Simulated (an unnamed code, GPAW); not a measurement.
# The (100) face of WSi2 (18-atom slab): surface electronic structure, part 3 of 4

Wanted: the bands by layer, the work function or ionisation potential, and valence spectra of the (100) face of WSi2 (18-atom slab). Spin–orbit coupling is left out of the bands unless a step names it.

The unnamed code and GPAW 26.7.0; DFT, PBE, plane-wave PAW, default files, scalar-relativistic (the session's first sound run).

So far, work function, upper face (eV): step 2 (relaxation) 4.91.

## Step 3: Bands by layer (continued)

Maxima picked by a test of local sharpness, so broad peaks and shoulders can be missing; peaks within 0.45 eV of a curve's cut are left out. Valence peaks, by row:

```
photon energy (eV)  binding energy (eV)  height (% of the maximum within 13 eV)  main shell  its share (%)
              21.2                 7.95                                   11.48        W 5d          91.22
              21.2                 4.65                                    21.4        W 5d           93.9
              21.2                  2.1                                     100        W 5d          97.85
              21.2                  0.5                                   65.17        W 5d          98.22
                60                 8.05                                   18.22        W 5d          49.04
                60                  4.7                                   27.74        W 5d           62.3
                60                  2.1                                     100        W 5d          84.59
                60                  0.5                                   67.33        W 5d          87.11
               100                  8.1                                   30.62       Si 3s          50.04
               100                  6.6                                    22.5       Si 3p          40.32
               100                 4.75                                   39.89       Si 3p          56.07
               100                 2.05                                     100        W 5d          58.42
               100                  0.5                                   62.26        W 5d          63.93
              1487                  8.1                                   19.31        W 5d          50.81
              1487                 4.65                                   24.82        W 5d          76.81
              1487                  2.1                                     100        W 5d          92.76
              1487                  0.5                                   63.96        W 5d           93.5
              9252                  8.1                                   20.16        W 5d          49.19
              9252                 4.65                                   25.44        W 5d          75.66
              9252                  2.1                                     100        W 5d          93.63
              9252                  0.5                                   65.48        W 5d          91.65
```

The planar mean, electrostatic potential oscillates, so the rows of the table below give means over windows of 1.63 Å about each position, cut where the curve ends. Its maxima inside the range that stand out by 2 % of the span (Å: eV): 8.8: -8.08, 10.4: -6.72, 12.0: -7.11, 13.6: -6.72, 15.3: -8.08. Its minima: 8.0: -14.1, 9.5: -14.5, 11.3: -14.5, 12.8: -14.5, 14.5: -14.5, 16.0: -14.1.

From the Fermi level. Planar mean, electrostatic potential against z; means over each step:

```csv
z (Å),"planar mean, electrostatic potential (eV)"
0.81,4.91
2.44,4.91
4.07,4.90
5.71,4.63
7.33,-4.68
8.96,-11.6
10.59,-10.8
12.22,-11.1
13.85,-10.8
15.48,-11.3
17.11,-0.227
18.75,4.81
20.38,4.91
22.00,4.91
23.64,4.91
```

Shapes are the site's partial DOS without matrix elements, which overweights lines from ligand s bands. The intensity by emission energy less the core level's binding energy, zero at the Fermi level; read off at these points; values in % of the unpolarised maximum:

| emission energy less the core level's binding energy (eV) | Si K-beta | Si K-beta, E along x | Si K-beta, E along y | Si K-beta, E along z | Si L2,3 | W L-beta5 |
| --- | --- | --- | --- | --- | --- | --- |
| -15.00 | 0.843 | 0.837 | 0.868 | 0.821 | 1.07 | 6.66 |
| -14.50 | 1.03 | 1.03 | 1.05 | 1.02 | 1.49 | 7.35 |
| -14.00 | 1.34 | 1.34 | 1.34 | 1.35 | 2.45 | 8.16 |
| -13.50 | 1.96 | 1.94 | 1.90 | 2.04 | 6.27 | 9.10 |
| -13.00 | 3.18 | 3.21 | 3.04 | 3.29 | 16.3 | 10.2 |
| -12.50 | 5.05 | 5.22 | 4.83 | 5.11 | 24.5 | 11.5 |
| -12.00 | 7.65 | 7.86 | 7.18 | 7.90 | 36.4 | 13.1 |
| -11.50 | 10.4 | 11.1 | 9.93 | 10.3 | 46.1 | 14.9 |
| -11.00 | 13.0 | 14.3 | 12.2 | 12.5 | 51.2 | 16.9 |
| -10.50 | 16.1 | 17.7 | 14.2 | 16.4 | 63.0 | 19.3 |
| -10.00 | 18.9 | 20.3 | 17.4 | 18.9 | 71.0 | 21.9 |
| -9.50 | 21.0 | 22.3 | 21.9 | 18.9 | 78.2 | 24.8 |
| -9.00 | 22.8 | 22.3 | 27.6 | 18.5 | 82.3 | 27.8 |
| -8.50 | 25.8 | 23.0 | 33.9 | 20.5 | 91.6 | 31.0 |
| -8.00 | 27.9 | 23.7 | 37.2 | 22.9 | 97.4 | 34.4 |
| -7.50 | 27.1 | 22.5 | 35.9 | 22.8 | 72.7 | 38.1 |
| -7.00 | 27.7 | 23.9 | 37.3 | 21.8 | 56.8 | 42.1 |
| -6.50 | 32.5 | 29.3 | 43.5 | 24.7 | 44.5 | 46.6 |
| -6.00 | 40.8 | 37.7 | 50.2 | 34.6 | 30.2 | 51.7 |
| -5.50 | 53.1 | 53.7 | 55.4 | 50.3 | 29.7 | 57.6 |
| -5.00 | 62.2 | 62.6 | 64.0 | 60.0 | 32.6 | 64.2 |
| -4.88 | 63.0 | 62.7 | 65.4 | 60.9 | 33.7 | 65.9 |
| -4.50 | 60.1 | 59.4 | 62.0 | 58.9 | 36.3 | 71.4 |
| -4.00 | 53.5 | 56.0 | 53.5 | 51.0 | 34.9 | 79.2 |
| -3.50 | 56.8 | 60.0 | 56.1 | 54.3 | 37.8 | 86.9 |
| -3.00 | 66.7 | 69.3 | 66.6 | 64.2 | 39.3 | 93.7 |
| -2.50 | 84.3 | 82.2 | 85.6 | 85.1 | 41.5 | 98.4 |
| -2.00 | 99.4 | 92.6 | 99.1 | 106 | 34.7 | 100.0 |
| -1.88 | 99.9 | 92.4 | 98.5 | 109 | 33.6 | 99.8 |
| -1.78 | 99.2 | 91.3 | 96.9 | 109 | 33.0 | 99.5 |
| -1.50 | 92.2 | 84.3 | 88.7 | 103 | 30.1 | 97.9 |
| -1.00 | 68.0 | 59.4 | 62.3 | 82.2 | 19.3 | 92.2 |
| -0.50 | 49.9 | 38.1 | 39.3 | 71.2 | 18.4 | 83.7 |
| 0.00 | 27.0 | 20.6 | 19.2 | 38.1 | 8.59 | 73.5 |
| 0.50 | 9.84 | 7.89 | 7.62 | 12.8 | 0.780 | 62.8 |
| 1.00 | 4.98 | 4.23 | 4.28 | 6.12 | 0.410 | 52.8 |

Sums over each group's atoms; left-over states aren't shared out by site. Site centres, by row:

| group | element | shell | occupied states | centre of occupied part (eV) | centre up to the window's top (eV) |
| --- | --- | --- | --- | --- | --- |
| layer 1 | Si | 3s | 2.834 | -6.617 | -5.648 |
| layer 1 | Si | 3p | 5.084 | -3.29 | -2 |
| layer 1 | W | 6s | 0.6651 | -5.233 | -3.11 |
| layer 1 | W | 5d | 5.21 | -2.428 | -1.195 |
| layer 2 | Si | 3s | 2.302 | -8.017 | -6.699 |
| layer 2 | Si | 3p | 5.312 | -4.67 | -3.973 |
| layer 2 | W | 6s | 0.5587 | -7.643 | -6.707 |
| layer 2 | W | 5d | 5.406 | -3.09 | -2.051 |
| layer 3 | W | 6s | 0.5572 | -7.598 | -6.377 |
| layer 3 | W | 5d | 5.383 | -3.172 | -2.011 |
| layer 3 | Si | 3s | 2.389 | -7.833 | -6.559 |
| layer 3 | Si | 3p | 5.297 | -4.697 | -3.803 |
| middle | Si | 3s | 2.389 | -7.833 | -6.559 |
| middle | Si | 3p | 5.297 | -4.697 | -3.803 |
| middle | W | 6s | 0.5572 | -7.598 | -6.377 |
| middle | W | 5d | 5.383 | -3.172 | -2.011 |
| other layers | W | 6s | 1.224 | -6.333 | -4.525 |
| other layers | W | 5d | 10.62 | -2.765 | -1.597 |
| other layers | Si | 3s | 5.136 | -7.245 | -6.123 |
| other layers | Si | 3p | 10.4 | -3.995 | -2.915 |

Table of broadened DOS, unweighted empty DOS by E, zero at the Fermi level; read off at these points:

```
E (eV)  broadened DOS, unweighted empty DOS (states/eV/cell)
 -0.93                                                1.1e-4
 -0.72                                               0.00440
 -0.62                                                0.0205
 -0.42                                                 0.247
 -0.33                                                 0.644
 -0.12                                                  2.53
 -0.03                                                  3.85
  0.17                                                  5.59
  0.28                                                  5.57
  0.47                                                  4.64
  0.57                                                  4.38
  0.78                                                  4.94
  0.88                                                  5.63
  1.07                                                  7.07
  1.18                                                  7.52
  1.38                                                  7.54
  1.48                                                  7.30
  1.68                                                  7.20
  1.77                                                  7.56
  1.98                                                  8.77
  2.08                                                  9.31
  2.27                                                  9.75
```

The spectra weight each projected shell by its atomic cross section (Dirac–Hartree–Slater) and angular factor, for unpolarised light with the analyser at 54.7° from the beam. Broadening, on top of any smearing of the DOS itself: a Gaussian of 0.35 eV and a Lorentzian of 0.1 eV plus 0.03 times the binding energy (full widths), Fermi edge at 300 K. Each atom is damped by exp[−depth/(λ cos θ)], θ = 30° from the normal, λ from the universal curve. Curves are cut 10 eV under the photon energy, above any shell that the free atom's threshold puts out of reach, or at the lower edge of the window: 11.2 eV at 21.2 eV, 15.1 eV at 60 eV, 15.1 eV at 100 eV, 15.1 eV at 1486.7 eV and 15.1 eV at 9251.7 eV. A star in tables and legends marks shells that hold the states left over by the projection (1.8 % of the filled ones), a stand-in for orbitals that the files don't project on. Dipole terms alone, which is rough above 3 keV; no background, satellites or final-state effects.

How the area divides among the shells (%):

```
shell  21.2 eV  60 eV  100 eV  1486.7 eV  9251.7 eV
Si 3s      0.9    9.3    20.0       13.8       14.0
Si 3p      2.5   17.5    38.3        4.7        0.9
 W 6s      0.1    0.2     0.6        1.5        6.5
 W 5d     96.2   72.8    41.1       79.7       77.6
```

Regions along c: top from 13.6 to 20.0 Å, middle from 10.4 to 13.6 Å.

States with weight above 0.08 nearest the zero at X of the zone, within the window kept, -8.0 to 3.1 eV (levels that the program groups as degenerate share a row):

```csv
E (eV),"weight, total","weight, top","weight, middle"
-2.48,2.00,0.29,1.43
-2.27,2.00,0.63,0.73
-1.93,2.00,0.72,0.55
-1.41,2.00,0.96,0.07
-1.38,2.00,0.71,0.58
-0.84,2.00,0.90,0.20
-0.51,2.00,0.68,0.64
0.20,2.00,0.94,0.12
2.06,2.00,0.72,0.56
2.13,2.00,0.88,0.23
```

States with weight above 0.08 nearest the zero at Y of the zone, within the window kept, -8.0 to 3.1 eV (levels that the program groups as degenerate share a row):

```
E (eV)  weight, total  weight, top  weight, middle
 -1.87           2.00         0.77            0.46
 -1.75           2.00         0.55            0.90
 -1.50           2.00         0.89            0.22
 -1.07           2.00         0.86            0.28
 -0.95           2.00         0.89            0.23
 -0.32           2.00         0.84            0.31
  0.06           2.00         0.54            0.92
  0.89           2.00         0.66            0.67
  1.05           2.00         0.88            0.24
  1.22           2.00         0.86            0.27
```

States with weight above 0.08 nearest the zero at S of the zone, within the window kept, -8.0 to 3.1 eV (levels that the program groups as degenerate share a row):

```
E (eV)  weight, total  weight, top  weight, middle
 -1.93           2.00         0.43            1.14
 -1.82           2.00         0.73            0.53
 -1.67           2.00         0.72            0.56
 -1.38           2.00         0.74            0.51
 -0.49           2.00         0.60            0.79
  0.26           2.00         0.95            0.09
  0.32           2.00         0.98            0.04
  0.51           2.00         0.94            0.13
  0.89           2.00         0.52            0.96
  2.02           2.00         0.76            0.47
```

The largest force component on a free atom is 0.028 eV/Å, so the atoms are at rest for these settings too. At the Fermi level the DOS is 9.46 states/eV a cell, and on the broadened curves W 5d holds 62 % of the total there.

Measured cost: 33 s on 8 threads of Arm Neoverse V2, shared host (unnamed code, SCF, states at listed k-points and DOS, PBE, Si2W, 18 atoms, k-mesh 12×6×1, cutoff 420 eV).

[end of part 3 of 4]

[Logs are printed without paths, hosts, clocks, repeated set-up lines and the standing remarks that a program may print on its own settings, such as how far it seeks lower states.]

[Hosts, paths, dates, database ids (printed as entryN), source tags and the programs' standing remarks are cut or masked in the printed files.]

[Maps of the electrostatic potential energy from the unnamed code leave out the sawtooth potential of an applied field or a dipole correction, so their vacuum need not be flat; work functions include it.]
